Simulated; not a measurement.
# Bands by layer and vacuum level of monolayer T-PbI2

Aim: the bands that angle-resolved photoemission would see on monolayer T-PbI2, and the vacuum level. Spin–orbit coupling is left out of the bands unless a step names it.

Calculated with an electronic-structure code; DFT, PBEsol, plane-wave PAW, scalar-relativistic; PAW set soft_1.

### 1. The starting structure

The cell holds 3 atoms: 2 I and 1 Pb. Cell: a = 4.555 Å, b = 4.555 Å, c = 18.698 Å, α = 90.0°, β = 90.0°, γ = 120.0°. It derives from PbI2. How the cell was made: sheets cut from a layered crystal; 1 sheet; biaxial strain (%): 0. Regions: L1, 1 atom (1 I); L2, 1 atom (1 Pb); L3, 1 atom (1 I). Vacuum lies along c.

### 2. Relaxing the atoms

The cut or typed positions aren't at rest, and spectra shift with geometry, so the relaxation comes first. A dispersion term is on.

Contents of input.yaml:

```yaml
crystal:
  lattice:
    - [4.555, 0.0, 0.0]
    - [-2.2775, 3.944745714, 0.0]
    - [0.0, 0.0, 18.69781]
  atoms:
    - { symbol: I, position: [0.333333333, 0.666666667, 0.598883506] }
    - { symbol: Pb, position: [0.0, 0.0, 0.5] }
    - { symbol: I, position: [0.666666667, 0.333333333, 0.401116494] }
kpoints:
  mp_grid: { grid: [6, 6, 1] }
scf:
  occupations: { method: fermi_dirac, width: 0.02 }
  n_extra_bands: 8
hamiltonian:
  xc: pbesol
  pseudopotentials: { kind: paw, paw: { folder: soft_1 }, xc_functional: pbe }
  dispersion: d3bj
output:
  forces: true
  write_potential: true
  volumetric_format: []
relax:
  f_tol: 0.03
  max_steps: 45
```

The run is started by

```
$ dft run input.yaml --threads 4 --pin off --max-ram 11264MiB --backend cpu --events-out ev --progress --plain --runs-dir out
```

Numbers of over 12 decimals in the logs are rounded to 6 here.

The log of the run:

```text
scf.n_extra_bands = 8 over 24 filled bands (N_el = 48.0): the run solves 32 bands
Engine: dft, aarch64-unknown-linux-gnu
Pseudopotentials: kind: paw
Pseudopotential: I, paw, valence charge 17, recommended cutoff 420 eV (normal), soft_1/I.paw
Pseudopotential: Pb, paw, valence charge 14, recommended cutoff 420 eV (normal), soft_1/Pb.paw
Functional definition: PBEsol
  exchange = pbesol_x
  correlation = pbesol_c
Crystal: 3 atoms, lattice volume = 335.968 Å³
Basis set: ecut = 420 eV, 6621 PW (Γ), exchange–correlation on 64×64×250 points (8 copies of the dense FFT grid, shifted against one another)
Bands: 32, of which v1, the nominal top of the filled ones, is band 24 counted from 1 (23 counted from 0)
Symmetry: 12 space group operations
Space group: P-3m1 (ITA 164), of the structure as read, at distance tolerance 7.0e-5 Å
k-points: 7 of 36
Non-local potential: I, projectors of the file, l = 0: 2, l = 1: 2, l = 2: 2, l = 3: 1
Non-local potential: Pb, projectors of the file, l = 0: 2, l = 1: 2, l = 2: 2, l = 3: 1
PAW form: soft (Blöchl's): semilocal exchange-correlation on the pseudo side does not see the compensation charge
PAW frozen core: I, regenerated for the run's functional, and the local potential with it (the file was generated under x = pbe(κ = 0.804, μ = 0.219515), c = pbe(β = 0.066725))
PAW frozen core: Pb, regenerated for the run's functional, and the local potential with it (the file was generated under x = pbe(κ = 0.804, μ = 0.219515), c = pbe(β = 0.066725))
PAW one-centre angular grid: I, 590 points (default); XC on 64 Gauss nodes
PAW one-centre angular grid: Pb, 590 points (default); XC on 64 Gauss nodes
Initial density: superposition of atomic densities (neutral atoms: chi_scale 0, normalization atom)
Initial wavefunctions: pseudopotential atomic-orbital guess
Functional: x = pbesol(κ = 0.804, μ = 0.123457), c = pbesol(β = 0.046)
iter 1 solved again at ethr=1.38e-3 eV; its pass at ethr=3.10e-3 eV (dr2=6.63e-1 eV) is discarded
SCF iter   1: F=—  HF=-26624.499386 eV  |F-HF|=—  |Δ(HF+E_count)|=         —  Δρ=8.40e-3  dr2=6.39e-1  ethr=1.38e-3  ⟨swp⟩=1.6  Hψ=1680  notcnv=0
preconditioner: auto → Resta (q_TF=auto, 1.973 Å⁻¹)  ε∞=1.6  [insulator: Δε(μ)=2.758 eV  Ē_g=14.078 eV  σ=0.020 eV  W_gap=1.00  n_scr=52 (ndim 8)  ℏωp=10.7 eV  f_vac=0.620  D(μ)=0.00/eV (n_scr^D=0)  ε∞_Penn≈1.6  vacuum switching on, ρ_ref=1.4e-2 e/Å³]
SCF iter   2: F=—  HF=-26624.340695 eV  |F-HF|=—  |Δ(HF+E_count)|=   1.59e-1  Δρ=3.54e-3  dr2=6.59e-2  ethr=1.33e-3  ⟨swp⟩=3.7  Hψ=394  notcnv=0
SCF iter   3: F=—  HF=-26624.330828 eV  |F-HF|=—  |Δ(HF+E_count)|=   9.87e-3  Δρ=1.86e-3  dr2=1.33e-2  ethr=1.37e-4  ⟨swp⟩=3.7  Hψ=469  notcnv=0  defer=18
SCF iter   4: F=—  HF=-26624.330325 eV  |F-HF|=—  |Δ(HF+E_count)|=   5.03e-4  Δρ=5.71e-4  dr2=7.79e-4  ethr=2.78e-5  ⟨swp⟩=3.1  Hψ=322  notcnv=0  defer=18
SCF iter   5: F=—  HF=-26624.330605 eV  |F-HF|=—  |Δ(HF+E_count)|=   2.79e-4  Δρ=1.24e-4  dr2=2.76e-5  ethr=1.62e-6  ⟨swp⟩=2.0  Hψ=257  notcnv=0  defer=18
SCF iter   6: F=-26624.330627 eV  HF=-26624.330627 eV  |F-HF|=1.43e-7  |Δ(HF+E_count)|=   2.19e-5  Δρ=1.45e-5  dr2=7.60e-7  ethr=4.69e-8  ⟨swp⟩=12.0  Hψ=1932  notcnv=0
SCF 1 converged in 6 iterations: F = -26624.330627 eV  dr2 = 7.60e-7
  greatest PAW one-centre occupation: 0.999 electrons in one spin orbital (limit 2), on the I atom at site 2 (counted from 0), in its partial waves of l = 2
relax step   1: F+E_penalty+E_count = -26624.33062671 eV  Δ(F+E_penalty+E_count) = +0.000e0 eV  max|allowed force component| = 3.371e-2 eV/Å  Δτ_max = 0.0000 Å  (6 SCF iters, dr2 threshold 2.25e-5 eV, accepted)
Initial density: handed on by an earlier stage of this run
Initial wavefunctions: those handed on with the density
iter 1 solved again at ethr=4.58e-7 eV; its pass at ethr=3.10e-3 eV (dr2=2.20e-4 eV) is discarded
SCF iter   1: F=—  HF=-26624.330959 eV  |F-HF|=—  |Δ(HF+E_count)|=         —  Δρ=1.59e-4  dr2=2.20e-4  ethr=4.58e-7  ⟨swp⟩=2.0  Hψ=736  notcnv=0  defer=20
preconditioner: auto → Resta (q_TF=auto, 1.973 Å⁻¹)  ε∞=1.6  [insulator: Δε(μ)=2.445 eV  Ē_g=14.261 eV  σ=0.020 eV  W_gap=1.00  n_scr=52 (ndim 8)  ℏωp=10.7 eV  f_vac=0.626  D(μ)=0.00/eV (n_scr^D=0)  ε∞_Penn≈1.6  vacuum switching on, ρ_ref=1.5e-2 e/Å³]
SCF iter   2: F=—  HF=-26624.330917 eV  |F-HF|=—  |Δ(HF+E_count)|=   4.20e-5  Δρ=7.20e-5  dr2=3.31e-5  ethr=4.58e-7  ⟨swp⟩=2.0  Hψ=244  notcnv=0  defer=20
SCF iter   3: F=—  HF=-26624.330926 eV  |F-HF|=—  |Δ(HF+E_count)|=   9.59e-6  Δρ=4.08e-5  dr2=4.16e-6  ethr=6.89e-8  ⟨swp⟩=2.1  Hψ=253  notcnv=0  defer=20
SCF iter   4: F=—  HF=-26624.330926 eV  |F-HF|=—  |Δ(HF+E_count)|=   1.65e-7  Δρ=7.44e-6  dr2=1.54e-7  ethr=8.66e-9  ⟨swp⟩=2.0  Hψ=265  notcnv=0  defer=20
SCF iter   5: F=-26624.330926 eV  HF=-26624.330926 eV  |F-HF|=4.22e-9  |Δ(HF+E_count)|=   4.98e-8  Δρ=1.23e-6  dr2=5.30e-9  ethr=2.08e-10  ⟨swp⟩=10.0  Hψ=1365  notcnv=0
SCF 2 converged in 5 iterations: F = -26624.330926 eV  dr2 = 5.30e-9
relax step   2: F+E_penalty+E_count = -26624.33092636 eV  Δ(F+E_penalty+E_count) = -2.997e-4 eV  max|allowed force component| = 7.362e-3 eV/Å  Δτ_max = 0.0113 Å  (5 SCF iters, accepted)
NSCF: frozen V_eff on 7 k-points
the band table was solved once a step of the walk had ended and its energy, with any forces and stress, was formed, with the checks that follow a solve (1581 applications of the Hamiltonian). They found nothing against the state; the energy, forces and stress were not computed again (output.eigenvalues in the input reference)
WARN: The output density's exchange-correlation potential varies sharply where the density is thin. Do not read a vacuum level from v_tot or v_xc, or from such a field of the output density. On a cell that repeats whose density bears no net charge and no dipole along the vacuum's axis use v_es (v_loc + v_h of the components); under efield.dipole_correction with no amplitude use v_es + v_field, which holds any externa [...]
SCF converged after 5 iterations
Free energy (F): -26624.330926 eV
Harris-Foulkes:  -26624.330926 eV  (|F-HF|=4.22e-9)
Internal energy: -26624.330926 eV  (E = F + TS)
E sigma→0 (E₀):  -26624.330926 eV
Fermi energy:    -0.909371 eV
--- Per-component energies (eV) ---
  E_band       = -1208.274463
  E_kinetic    = 610.025716
  E_local      = -23201.890749  (includes V_loc(G=0)·N_el)
  E_nonlocal   = 541.985127
  E_hartree    = 11061.979741
  E_xc         = -418.965621
  E_vxc        = -360.002795  (∫ρ·V_xc dr)
  E_paw        = -19646.934563  (= ΣΔE_a)
  E_vpaw       = -922.346496  (= ΣTr[D̂ρ^β])
  E_aug_tail   = -0.004959  (compensation charges beyond the density's cutoff)
  E_ewald      = 4429.182733
  E_disp       = -0.594793  (pairwise vdW)
  E_core_change = 0.886442  (= ΣΔE_core)
  E_smearing   = -0.000000  (= −TS)
  E_closure    = -0.000000  (closes the sum)
  Σ components = -26624.330926   (vs F -26624.330926, Δ=0.00e0)
--- Forces (eV/Å), atoms counted from 1 ---
  atom   1  I     -0.00000000    -0.00000000     0.00736175
  atom   2  Pb     0.00000000     0.00000000     0.00000000
  atom   3  I     -0.00000000     0.00000000    -0.00736175
  max |Σ_I F_I| component: 1.85e-17 eV/Å
--- Band table (eV; the first three rows and the last of 7) ---
  k-point 0: bands = [... 20 lower, -2.9976, -2.7403, -2.7403, -2.5328, 0.2912, 1.3207, 1.3207, 3.5778, ... 4 higher]
  k-point 1: bands = [... 20 lower, -3.3199, -3.1163, -2.7093, -2.1570, 0.8316, 1.4584, 1.5841, 3.9544, ... 4 higher]
  k-point 2: bands = [... 20 lower, -3.7461, -3.0245, -2.7935, -2.4866, 1.0689, 1.9340, 2.1580, 3.7297, ... 4 higher]
  k-point 6: bands = [... 20 lower, -4.4211, -3.0802, -3.0802, -2.2589, 1.8825, 1.8825, 2.4792, 4.9940, ... 4 higher]
--- Relaxed structure (2 steps of the walk, 2 accepted, 0 SCFs on fresh bases) ---
  F+E_penalty+E_count = -26624.33092636 eV   max|allowed force component| = 7.362e-3 eV/Å
  atoms:
    - { symbol: I, position: [0.333333, 0.666667, 0.598278] }
    - { symbol: Pb, position: [0.0, 0.0, 0.5] }
    - { symbol: I, position: [0.666667, 0.333333, 0.401722] }
```

It took 2.2 s on 4 threads of Arm Neoverse V2, shared host; peak memory 0.6 GiB.

Relaxation path:

```
step  energy less that of the first step (eV)  largest force component (eV/Å)
   1                                   0.0000                          0.0337
   2                                  -0.0003                          0.0074
```

Forces are held to the 12 operations that the run works with; a distortion that breaks them can't arise in this run.

The atoms that moved most (Å):

```
atom     dx     dy      dz  length
  I3  0.000  0.000   0.011   0.011
  I1  0.000  0.000  -0.011   0.011
```

Final coordinates:

```xyz
3
Lattice="4.5550 0.0000 0.0000 -2.2775 3.9447 0.0000 0.0000 0.0000 18.6978" Properties=species:S:1:pos:R:3
I     0.0000    2.6298   11.1865
Pb    0.0000    0.0000    9.3489
I     2.2775    1.3149    7.5113
```

Numbers from this step:

```yaml
free_energy: -26624.3309 eV
fermi_energy: -0.9094 eV
symmetry_operations: 12
gap_on_the_k_mesh: 2.448 eV
ionisation_potential_upper_face: 6.357 eV
upper_vacuum_level_less_the_lowest_empty_level_kohn_sham_affinity: 3.909 eV
ionisation_potential_lower_face: 6.357 eV
```

### 3. Bands by layer

The main run: bands along the zone's path, the projected DOS and the planar potential.

Contents of input.yaml:

```yaml
crystal:
  lattice:
    - [4.5549999999, 0.0, 0.0]
    - [-2.2774999999, 3.9447457141, 0.0]
    - [0.0, 0.0, 18.69781]
  atoms:
    - { symbol: I, position: [0.3333333333, 0.6666666667, 0.5982781977] }
    - { symbol: Pb, position: [0.0, 0.0, 0.5] }
    - { symbol: I, position: [0.6666666667, 0.3333333333, 0.4017218023] }
kpoints:
  mp_grid: { grid: [6, 6, 1] }
scf:
  occupations: { method: fermi_dirac, width: 0.02 }
  n_extra_bands: 9
hamiltonian:
  xc: pbesol
  pseudopotentials: { kind: paw, paw: { folder: soft_1 }, xc_functional: pbe }
output:
  forces: true
  write_potential: true
  volumetric_format: []
  dos:
    projected: true
    de: 0.05
    e_range: [-30, 12]
    method: { smearing: { sigma: 0.12, scheme: gaussian } }
  eigenstates:
    kpoints:
      - [0.33333333, 0.33333333, 0.0]
      - [0.31666667, 0.31666667, 0.0]
      - [0.3, 0.3, 0.0]
      - [0.28333333, 0.28333333, 0.0]
      - [0.26666667, 0.26666667, 0.0]
      - [0.25, 0.25, 0.0]
      # [... 40 more points ...]
      - [0.36666667, 0.26666667, 0.0]
      - [0.35, 0.3, 0.0]
    e_range: [-8.0, 6.0]
    unfold:
      supercell_matrix: [[1, 0, 0], [0, 1, 0], [0, 0, 1]]
      layers:
        axis: 3
        edges: [0.187793, 0.426291, 0.467911, 0.532089, 0.573709, 0.812207]
```

The log of the run:

```text
[...]
Crystal: 3 atoms, lattice volume = 335.968 Å³
Basis set: ecut = 420 eV, 6621 PW (Γ), exchange–correlation on 64×64×250 points (8 copies of the dense FFT grid, shifted against one another)
Bands: 33, of which v1, the nominal top of the filled ones, is band 24 counted from 1 (23 counted from 0)
Symmetry: 12 space group operations
[...]
k-points: 7 of 36
[...]
SCF iter   7: F=-26623.736133 eV  HF=-26623.736133 eV  |F-HF|=3.15e-8  |Δ(HF+E_count)|=   3.45e-7  Δρ=3.37e-6  dr2=3.38e-8  ethr=2.08e-10  ⟨swp⟩=20.6  Hψ=2198  notcnv=0
SCF 1 converged in 7 iterations: F = -26623.736133 eV  dr2 = 3.38e-8
[...]
NSCF: frozen V_eff on 48 k-points
[...]
SCF converged after 7 iterations
Free energy (F): -26623.736133 eV
[...]
Internal energy: -26623.736133 eV  (E = F + TS)
E sigma→0 (E₀):  -26623.736133 eV
Fermi energy:    -0.909426 eV
[...]
--- Forces (eV/Å), atoms counted from 1 ---
  atom   1  I     -0.00000000    -0.00000000     0.05174768
  atom   2  Pb     0.00000000    -0.00000000     0.00000000
  atom   3  I     -0.00000000     0.00000000    -0.05174768
  max |Σ_I F_I| component: 1.85e-17 eV/Å
--- Band table (eV; the first three rows and the last of 7) ---
  k-point 0: bands = [... 20 lower, -2.9976, -2.7404, -2.7404, -2.5328, 0.2911, 1.3206, 1.3206, 3.5777, ... 5 higher]
  k-point 1: bands = [... 20 lower, -3.3199, -3.1163, -2.7093, -2.1571, 0.8315, 1.4583, 1.5841, 3.9543, ... 5 higher]
  k-point 2: bands = [... 20 lower, -3.7461, -3.0245, -2.7936, -2.4867, 1.0689, 1.9340, 2.1580, 3.7296, ... 5 higher]
  k-point 6: bands = [... 20 lower, -4.4211, -3.0802, -3.0802, -2.2590, 1.8825, 1.8825, 2.4791, 4.9939, ... 5 higher]
```

Run time: 6.2 s. Hardware: 4 threads; peak memory 0.7 GiB; 23 s of CPU time.

Numbers from this step:

| Quantity | Value |
| --- | --- |
| free energy | -26623.7361 eV |
| zero of energy | valence-band maximum |
| share of occupied states in no projected shell | 0.003 of the occupied states in the window |
| ionisation potential, upper face | 6.331 eV |
| upper vacuum level less the lowest empty level (Kohn–Sham affinity) | 3.910 eV |
| ionisation potential, lower face | 6.331 eV |
| gap on the path | 2.421 eV |

A(k,E), total over k along the path and E. Zero: valence-band maximum.

Ten even steps from '_' (0.01 eV⁻¹) to '@' (5.94 eV⁻¹), each cell a mean:
```
______________________......____________....::::::..________
..________________________________________________________..
----------::....____________________::----========----------
------==========--::::......::--====--::..........::====----
____________..--==--------------::::::::::::::::::..________
__________________..::::..::::::..__________________________
________________________..__________________________________
____________________________________________________________
____________________________________________________________
____________________________________________________________
::::::::::::::::::::::::::::::::::::::::..________..::::::::
--::::::::----==++++**%%@@%%**==========++********++----::--
::::::::----==----**##++==++**##**++--::............::::::::
__..::::::::::====::__________..::::--==============::..____
**++========--..__________________..::::..________..::==++**
........________________________________::::::::::::::::::..
____________________________________________________________
____________________________________________________________
____________________________________________________________
____________________________________________________________
____________________________________________________________
____________________________________________________________
```
Columns: k along the path (Å⁻¹) from 0 to 2.18; rows upwards: E (eV) from -6.45 to 5.72.

A(k,E), top over k along the path and E. Zero: valence-band maximum.

Ten even steps from '_' (0.00 eV⁻¹) to '@' (1.97 eV⁻¹), each cell a mean:
```
______________________......______________........__________
____________________________________________________________
::::::::::....______________________..::::::::::::::::::::::
::::::::::::::::....__________..::::....__________..::::::::
____________....::::..............................__________
____________________............____________________________
____________________________________________________________
____________________________________________________________
____________________________________________________________
____________________________________________________________
::::::::::::::::::::::::..::::::::::::::..________..::::::::
--::::::::----==++++**%%@@%%**++========**********++--------
::::::----====----++**++====******++--::............::::::::
____..::::..::----..__________..::::--============--::..____
++==--------::..__________________..::..__________..::--==++
........________________________________..::::....::::::....
____________________________________________________________
____________________________________________________________
____________________________________________________________
____________________________________________________________
____________________________________________________________
____________________________________________________________
```
Columns: k along the path (Å⁻¹) from 0 to 2.18; rows upwards: E (eV) from -6.45 to 5.72.

A(k,E), middle over k along the path and E. Zero: valence-band maximum.

Ten even steps from '0' (0.00 eV⁻¹) to '9' (0.98 eV⁻¹), each cell a mean:
```
000000000000000000001222210000
000000000000000000000000000000
555433210000000001367888865445
888999877654445799753322358988
000011357789998633333322220000
000000000122112211000000000000
000000000000100000000000000000
000000000000000000000000000000
000000000000000000000000000000
000000000000000000000000000000
111111111122122111210000011111
111111111223432111122333321111
111111112343224433211111001111
001111233100000122233444432100
554444310000000001221000012445
221100000000000000002222222222
000000000000000000000000000000
000000000000000000000000000000
000000000000000000000000000000
000000000000000000000000000000
000000000000000000000000000000
000000000111221100000000000000
```
Columns: k along the path (Å⁻¹) from 0 to 2.18; rows upwards: E (eV) from -6.45 to 5.72.

(Continued in part 2 of 2.)

[Logs are printed without paths, hosts, clocks, repeated set-up lines and the standing remarks that a program may print on its own settings, such as how far it seeks lower states.]

[Hosts, paths, dates, database ids (printed as entryN), source tags and the programs' standing remarks are cut or masked in the printed files.]

[Maps of the electrostatic potential energy from the program leave out the sawtooth potential of an applied field or a dipole correction, so their vacuum need not be flat; work functions include it.]
